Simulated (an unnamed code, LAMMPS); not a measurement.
# A frame of liquid calcium in ammonia from 230 K, run at 600 K (111 atoms) in motion

How do the atoms of a frame of liquid calcium in ammonia from 230 K, run at 600 K (111 atoms) move, and what local order do they keep?

Method: Kohn-Sham DFT, revPBE, PAW (set soft_2), plane waves, in the unnamed code.

Most raw output is cut from this account.

## (1) Set-up

The cell holds 111 atoms: 27 N, 81 H and 3 Ca. Its edges and angles: a = 11.343 Å, b = 11.343 Å, c = 11.343 Å, α = 90.0°, β = 90.0°, γ = 90.0°. 27 NH3, 3 Ca placed at random, at 0.66 g/cm³; overlaps pushed apart, then 10 ps at 330 K with divalent ions of Li, Roberts, Chakravorty and Merz (J. Chem. Theory Comput. 9, 2733 (2013)); MMFF94 bonds, angles, torsions, charges and radii (Halgren, J. Comput. Chem. 17, 490 (1996)) in harmonic and 12-6 forms; charges of ions scaled by 0.5. Snapshot after 20 ps at 230 K and fixed volume.

Limits known from the start: The network of contacts between molecules at the start is that of the classical potential that made the cell. The functional has no dispersion term, which matters for the binding between molecules or layers. The density was typed from a rule of thumb and may lie off the real one at this temperature. The cell was made at 230 K but the dynamics is set to 600 K: the trajectory isn't one at 230 K. The Brillouin zone is sampled at Γ only, in a cell whose shortest periodic width is 11 Å.

## (2) Making the structure

A classical potential makes the cell.

This step: classical MD, divalent ions of Li, Roberts, Chakravorty and Merz (J. Chem. Theory Comput. 9, 2733 (2013)); MMFF94 bonds, angles, torsions, charges and radii (Halgren, J. Comput. Chem. 17, 490 (1996)) in harmonic and 12-6 forms; charges of ions scaled by 0.5 (LAMMPS 22 Jul 2025 - Update 4).

in.lmp

```
# liquid calcium in ammonia
units real
atom_style full
boundary p p p
bond_style harmonic
angle_style harmonic
dihedral_style opls
improper_style harmonic
special_bonds lj 0 0 0.5 coul 0 0 0.75
read_data data.lmp
neigh_modify delay 0 every 1 check yes one 4000
comm_modify cutoff 12.0
timestep 0.5
thermo_style custom step time temp pe press density
thermo_modify norm yes
# push overlapping molecules apart
pair_style soft 2.6
pair_coeff * * 0.0
variable a equal ramp(1,60)
fix ad all adapt 1 pair soft a * * v_a
velocity all create 330 608282 mom yes dist gaussian
fix lim all nve/limit 0.03
fix lan all langevin 330 330 50 608283 zero yes
thermo 1000
run 3000 post no
unfix ad
pair_style lj/cut/coul/long 9.0
pair_modify mix arithmetic tail yes
pair_coeff 1 1 0.0721 3.4450   # N
pair_coeff 2 2 0.0100 1.2000   # H
pair_coeff 3 3 0.0979 2.9132   # Ca
kspace_style pppm 1.0e-4
thermo 100
minimize 1e-5 1e-3 300 3000
# [... 15 lines left out ...]
compute msd all msd com yes
thermo 5000
fix md all nvt temp 230 230 100
run 20000 post no
print "== T230: mean square displacement over the hold $(c_msd[4]:%.2f) A^2"
unfix md
uncompute msd
write_dump all custom T230.dump id type xs ys zs modify sort id
```

Command:

```sh
$ lmp -in in.lmp -log none -nocite
```

The input also reads data.lmp (atoms, bonds and types; not printed here).

## (3) Single point at the start

A single point comes first, to see the forces before anything moves.

input.yaml

```yaml
crystal:
  lattice:
    - [11.34302, 0.0, 0.0]
    - [0.0, 11.34302, 0.0]
    - [0.0, 0.0, 11.34302]
  atoms:
    - { symbol: "N", position: [0.1873, 0.10602, 0.16525] }
    - { symbol: H, position: [0.20691, 0.08493, 0.24483] }
    - { symbol: H, position: [0.17063, 0.03136, 0.11455] }
    - { symbol: H, position: [0.10358, 0.13753, 0.16986] }
    - { symbol: "N", position: [0.57972, 0.15299, 0.09816] }
    - { symbol: H, position: [0.52984, 0.1054, 0.03926] }
    - { symbol: H, position: [0.62336, 0.09201, 0.14534] }
    - { symbol: H, position: [0.64292, 0.18468, 0.0401] }
    - { symbol: "N", position: [0.46003, 0.08507, 0.39077] }
    - { symbol: H, position: [0.4416, 0.1157, 0.47589] }
    - { symbol: H, position: [0.53695, 0.03949, 0.39367] }
    - { symbol: H, position: [0.39459, 0.02141, 0.3725] }
    - { symbol: "N", position: [0.29041, 0.91219, 0.04392] }
    - { symbol: H, position: [0.26748, 0.99794, 0.01702] }
    - { symbol: H, position: [0.29395, 0.91136, 0.13526] }
    - { symbol: H, position: [0.22052, 0.86005, 0.0216] }
    - { symbol: "N", position: [0.75611, 0.19052, 0.88633] }
    - { symbol: H, position: [0.8365, 0.15371, 0.90377] }
    - { symbol: H, position: [0.74816, 0.21154, 0.79681] }
    - { symbol: H, position: [0.70053, 0.12403, 0.88598] }
    - { symbol: "N", position: [0.28051, 0.87679, 0.41378] }
    - { symbol: H, position: [0.28131, 0.88766, 0.50192] }
    - { symbol: H, position: [0.32397, 0.79795, 0.39505] }
    - { symbol: H, position: [0.19248, 0.86448, 0.39254] }
    - { symbol: "N", position: [0.04729, 0.33984, 0.00493] }
    - { symbol: H, position: [0.01984, 0.25625, 0.98932] }
    - { symbol: H, position: [0.11262, 0.33075, 0.06584] }
    - { symbol: H, position: [0.0915, 0.36664, 0.93009] }
    - { symbol: "N", position: [0.33994, 0.4183, 0.08816] }
    - { symbol: H, position: [0.32979, 0.4678, 0.16437] }
    - { symbol: H, position: [0.25518, 0.41419, 0.05859] }
    - { symbol: H, position: [0.38028, 0.4772, 0.03183] }
    - { symbol: "N", position: [0.78671, 0.6607, 0.00451] }
    - { symbol: H, position: [0.73432, 0.69143, 0.07012] }
    - { symbol: H, position: [0.82139, 0.73332, 0.97065] }
    - { symbol: H, position: [0.86393, 0.62814, 0.04537] }
    - { symbol: "N", position: [0.00271, 0.8544, 0.40517] }
    - { symbol: H, position: [0.00494, 0.84961, 0.49366] }
    - { symbol: H, position: [0.9167, 0.83285, 0.39696] }
    - { symbol: H, position: [0.0015, 0.93994, 0.39374] }
    - { symbol: "N", position: [0.7534, 0.4972, 0.48754] }
    - { symbol: H, position: [0.78219, 0.51202, 0.40555] }
    - { symbol: H, position: [0.67016, 0.47023, 0.46396] }
    - { symbol: H, position: [0.79707, 0.42675, 0.52366] }
    - { symbol: "N", position: [0.37943, 0.40133, 0.37119] }
    - { symbol: H, position: [0.31285, 0.34257, 0.39336] }
    - { symbol: H, position: [0.33827, 0.47985, 0.34835] }
    - { symbol: H, position: [0.42036, 0.4128, 0.44708] }
    - { symbol: "N", position: [0.94879, 0.92473, 0.14369] }
    - { symbol: H, position: [0.97276, 0.99402, 0.2024] }
    - { symbol: H, position: [0.9802, 0.85704, 0.19227] }
    - { symbol: H, position: [0.85971, 0.91241, 0.15173] }
    - { symbol: "N", position: [0.2117, 0.65979, 0.23204] }
    - { symbol: H, position: [0.26788, 0.70334, 0.17671] }
    - { symbol: H, position: [0.19186, 0.72222, 0.29367] }
    - { symbol: H, position: [0.13029, 0.65488, 0.18651] }
    - { symbol: "N", position: [0.5799, 0.75952, 0.1307] }
    - { symbol: H, position: [0.57132, 0.70653, 0.2031] }
    - { symbol: H, position: [0.49662, 0.80121, 0.11935] }
    - { symbol: H, position: [0.62352, 0.8281, 0.16312] }
    - { symbol: "N", position: [0.69277, 0.96658, 0.64968] }
    - { symbol: H, position: [0.7668, 0.00805, 0.67356] }
    - { symbol: H, position: [0.65736, 0.9386, 0.72896] }
    - { symbol: H, position: [0.6429, 0.03609, 0.62191] }
    - { symbol: "N", position: [0.52398, 0.8881, 0.85738] }
    - { symbol: H, position: [0.45342, 0.90309, 0.91109] }
    - { symbol: H, position: [0.48322, 0.85521, 0.78723] }
    - { symbol: H, position: [0.55034, 0.97232, 0.84251] }
    - { symbol: "N", position: [0.5539, 0.43192, 0.87832] }
    - { symbol: H, position: [0.47515, 0.44974, 0.85094] }
    - { symbol: H, position: [0.59878, 0.4041, 0.80271] }
    - { symbol: H, position: [0.54922, 0.358, 0.93265] }
    - { symbol: "N", position: [0.99458, 0.0872, 0.93619] }
    - { symbol: H, position: [0.00591, 0.01973, 0.88076] }
    - { symbol: H, position: [0.97983, 0.03869, 0.0057] }
    - { symbol: H, position: [0.07748, 0.12362, 0.95016] }
    - { symbol: "N", position: [0.65493, 0.70341, 0.69362] }
    - { symbol: H, position: [0.62122, 0.77181, 0.64513] }
    [... 27 atom lines left out ...]
    - { symbol: H, position: [0.11464, 0.21394, 0.45543] }
    - { symbol: H, position: [0.1018, 0.20927, 0.31765] }
    - { symbol: H, position: [0.10688, 0.33265, 0.37609] }
    - { symbol: Ca, position: [0.82711, 0.41788, 0.96719] }
    - { symbol: Ca, position: [0.38392, 0.2224, 0.21438] }
    - { symbol: Ca, position: [0.57911, 0.66198, 0.90106] }
kpoints:
  mp_grid: { grid: [1, 1, 1] }
hamiltonian:
  xc: revpbe
scf:
  occupations: { method: gaussian, width: 0.05 }
output:
  forces: true
```

Command:

```sh
$ dft run input.yaml --threads 4 --pin off --max-ram 8192MiB --backend cpu --events-out ev --progress --plain --runs-dir out
```

Elapsed: 14 s, on 4 threads of Arm Neoverse V1, shared host; peak memory 1.4 GiB.

The run gave:

| Item | Value |
| --- | --- |
| free energy | -17175.9869 eV |
| free energy per atom | -154.7386 eV/atom |
| SCF cycles | 19 |
| r.m.s. force component | 0.8539 eV/Å |
| longest force | 3.655 eV/Å |
| Fermi energy | 2.254 eV |

The r.m.s. force component of 0.85 eV/Å sets the starting point.

Neighbours are counted within 1.27 Å (H-N), 3.12 Å (N-Ca), cutoffs set anew for this text.

Length of the force by element and coordination:

```
element  coordination  atoms  mean length of the force (eV/Å)  spread  least   most
     Ca           all      3                            0.412   0.335  0.106  0.879
     Ca             5      1                            0.879       0  0.879  0.879
     Ca             6      2                            0.179  0.0732  0.106  0.253
      H           all     81                             1.08   0.706  0.179   3.46
      N           all     27                             1.80   0.851  0.255   3.66
      N             3     11                             1.45   0.553  0.434   2.29
      N             4     15                             2.08   0.952  0.255   3.66
      N             5      1                             1.56       0   1.56   1.56
```

## (4) Dynamics at 600 K

A Langevin thermostat couples each atom to a heat bath, at the price of damped dynamics. The time step is 0.5 fs, short enough for the stretching of bonds to hydrogen.

input.yaml, as its differences from that of step 3:

```diff
@@ -15 +15,8 @@
   forces: true
+md:
+  timestep: 0.5
+  n_steps: 330
+  ensemble: nvt_langevin
+  temperature: 600
+  initial_velocities: maxwell_boltzmann
+  seed: 8243
```

Elapsed: 40 min, on 4 threads; peak memory 1.5 GiB.

The program notes that it switched symmetry off.

The trajectory, sampled:

| time (fs) | T (K) | potential (meV/atom) |
| --- | --- | --- |
| 0.0 | 595 | 0.0 |
| 11.0 | 720 | -11.8 |
| 22.0 | 680 | -16.2 |
| 33.0 | 634 | -20.5 |
| 44.0 | 631 | -23.7 |
| 55.0 | 591 | -19.2 |
| 66.0 | 534 | -13.3 |
| 77.0 | 577 | -16.2 |
| 88.0 | 593 | -13.8 |
| 99.0 | 599 | -19.5 |
| 110.0 | 596 | -24.7 |
| 121.0 | 608 | -26.2 |
| 132.0 | 650 | -30.1 |
| 143.0 | 615 | -27.0 |
| 154.0 | 622 | -23.7 |
| 165.0 | 584 | -20.9 |

Mean square displacement from the first frame to the last: N 1.2 Å², H 2.7 Å², Ca 0.44 Å².

The mean square displacement by time lag:

```
time lag (fs)  Ca (Å²)  H (Å²)   N (Å²)
          0.5   1.3e-5  3.5e-4   3.4e-5
          3.5   6.1e-4  0.0153  0.00159
          7.0  0.00233  0.0480  0.00598
         10.5  0.00505  0.0901   0.0128
         17.5   0.0132   0.196   0.0330
         21.0   0.0187   0.257   0.0461
         24.0   0.0241   0.321   0.0590
         27.5   0.0312   0.398   0.0757
         31.0   0.0391   0.477   0.0941
         34.5   0.0475   0.555    0.114
         38.0   0.0565   0.629    0.135
         44.5   0.0746   0.765    0.178
         48.0   0.0849   0.837    0.202
         51.5   0.0957   0.906    0.228
         55.0    0.107   0.973    0.254
         58.5    0.118    1.03    0.282
         62.0    0.130    1.10    0.310
         65.0    0.141    1.15    0.335
         72.0    0.167    1.28    0.396
         75.5    0.180    1.34    0.427
         79.0    0.193    1.40    0.459
         82.5    0.206    1.47    0.491
```

The drift taken off is the plain mean over atoms, not the centre of mass, so with hydrogen in the cell the heavy atoms' values at short lags are too large.

Over the second half of 165 fs the temperature averages 612 K with swings of 20 K r.m.s. From first frame to last H has the largest mean square displacement, 2.7 Å² at the end; the farthest move is 3.39 Å. The count of bonds goes from 99 in the first frame to 98 in the last, by one set of cutoffs: 2 pairs passed out of them and 1 came within. The run spans 0.17 ps, too short for its means to be equilibrium values.

## (5) Structure statistics late in the run

The g(r) is a mean over the second half; what follows it is taken at the last frame.

Bonds before and after, by the cutoffs listed below:

```
pair  bonds before  bonds after  mean before (Å)  mean after (Å)  spread before (Å)  spread after (Å)
 H-N            81           81            1.023           1.036              0.026             0.033
N-Ca            18           17            2.727           2.665              0.162             0.186
```

Density 0.66 g/cm³, 13.15 Å³ an atom.

Mean of 14 frames. g(r), total and by pair (bins of 0.2 Å):

```
r (Å)  total   H-H    H-N  H-Ca   N-N  N-Ca  Ca-Ca
 0.90   1.20  0.00   3.38  0.00  0.00  0.00   0.00
 1.10   5.93  0.00  16.76  0.00  0.00  0.00   0.00
 1.30   0.00  0.01   0.00  0.00  0.00  0.00   0.00
 1.50   1.03  1.92   0.00  0.00  0.00  0.00   0.00
 1.70   1.83  3.43   0.00  0.00  0.00  0.00   0.00
 1.90   0.15  0.25   0.06  0.00  0.00  0.00   0.00
 2.10   0.18  0.28   0.10  0.00  0.00  0.00   0.00
 2.30   0.35  0.47   0.25  0.00  0.00  0.65   0.00
 2.50   0.50  0.54   0.29  0.13  0.00  7.64   0.00
 2.70   0.75  0.71   0.67  1.18  0.08  6.04   0.00
 2.90   0.85  0.76   0.78  2.69  0.59  2.14   0.00
 3.10   1.03  0.90   0.83  4.03  1.52  0.87   0.00
 3.30   1.07  0.94   1.02  2.80  1.55  0.00   0.00
 3.50   1.06  1.00   1.06  1.56  1.58  0.04   0.00
 3.70   1.10  1.08   1.17  0.80  1.27  0.30   0.00
 3.90   1.14  1.08   1.29  0.63  1.17  0.40   0.00
 4.10   1.11  1.06   1.29  0.40  1.08  0.59   0.00
 4.30   1.07  1.08   1.12  0.57  0.93  1.22   5.46
 4.50   1.06  1.06   1.12  0.69  1.04  0.76   1.39
 4.70   1.05  1.08   1.01  0.73  1.32  0.69   0.00
 4.90   1.01  1.06   0.96  0.77  1.09  0.68   0.00
 5.10   0.97  0.99   0.95  1.04  0.78  1.09   0.00
 5.30   0.99  1.00   0.97  1.13  0.92  1.19   0.00
 5.50   0.98  1.02   0.94  0.94  0.86  0.87   0.00
```

Bonds by pair of elements; cutoffs follow the first minimum of g(r), held within bounds set by covalent radii, and pairs that aren't listed don't count as bonded (cutoffs were set anew for this text, so counts can differ from the run's own analysis):

| pair A-B | cutoff (Å) | bonds | mean length (Å) | spread (Å) | shortest (Å) | B about A | A about B |
| --- | --- | --- | --- | --- | --- | --- | --- |
| H-N | 1.27 | 81 | 1.04 | 0.033 | 0.948 | 1 | 3 |
| N-Ca | 3.29 | 17 | 2.67 | 0.186 | 2.35 | 0.63 | 5.67 |

How many atoms have how many bonded neighbours:

```
element  mean   1   3   4  5  6
     Ca  5.67   0   0   0  1  2
      H     1  81   0   0  0  0
      N  3.63   0  10  17  0  0
```

Bond angles, per cent of each kind in bins of 5°:

| angle (°) | H-N-H | Ca-N-H | N-Ca-N |
| --- | --- | --- | --- |
| 60–65 | 0.0 | 0.0 | 5.0 |
| 65–70 | 0.0 | 0.0 | 2.5 |
| 70–75 | 0.0 | 2.0 | 7.5 |
| 75–80 | 0.0 | 2.0 | 10.0 |
| 80–85 | 0.0 | 5.9 | 10.0 |
| 85–90 | 1.2 | 3.9 | 10.0 |
| 90–95 | 1.2 | 9.8 | 7.5 |
| 95–100 | 14.8 | 5.9 | 7.5 |
| 100–105 | 21.0 | 9.8 | 7.5 |
| 105–110 | 33.3 | 11.8 | 0.0 |
| 110–115 | 21.0 | 7.8 | 2.5 |
| 115–120 | 2.5 | 7.8 | 0.0 |
| 120–125 | 4.9 | 7.8 | 5.0 |
| 125–130 | 0.0 | 9.8 | 0.0 |
| 130–135 | 0.0 | 2.0 | 5.0 |
| 135–140 | 0.0 | 7.8 | 2.5 |
| 140–145 | 0.0 | 0.0 | 2.5 |
| 145–150 | 0.0 | 5.9 | 2.5 |
| 150–155 | 0.0 | 0.0 | 2.5 |
| 155–160 | 0.0 | 0.0 | 2.5 |
| 160–165 | 0.0 | 0.0 | 2.5 |
| 165–170 | 0.0 | 0.0 | 0.0 |
| 170–175 | 0.0 | 0.0 | 5.0 |

Bond angles (no mean is given where the spread exceeds 20°):

```csv
angle,count,mean (°),spread (°)
H-N-H,81,106,6.7
Ca-N-H,51,111,19
N-Ca-N,40,-,-
```

Bond length by coordination (bonds to H left out):

```csv
element,coordination,atoms,mean bond length (Å)
Ca,5,1,2.67
Ca,6,2,2.66
N,4,17,2.67
```

First main peaks of g(r), for some of the pairs, lie near 1.6 Å (H-H), 1.0 Å (H-N), 3.2 Å (H-Ca) and 2.6 Å (N-Ca). By these cutoffs 67 % of Ca atoms have 6, all H atoms have 1 and 63 % of N atoms have 4 bonded neighbours. The H-N-H angle averages 106° with a spread of 7°.

[end of part 1 of 2]

[Logs are printed without paths, hosts, clocks, repeated set-up lines and the standing remarks that a program may print on its own settings, such as how far it seeks lower states.]

[Hosts, paths, dates, database ids (printed as entryN), source tags and the programs' standing remarks are cut or masked in the printed files.]

[The MMFF94 radii named for the starting cell were scaled by 0.96; in molecules described by MMFF94, hydrogen bound to N, O or S took a small fixed 12-6 site in their place.]
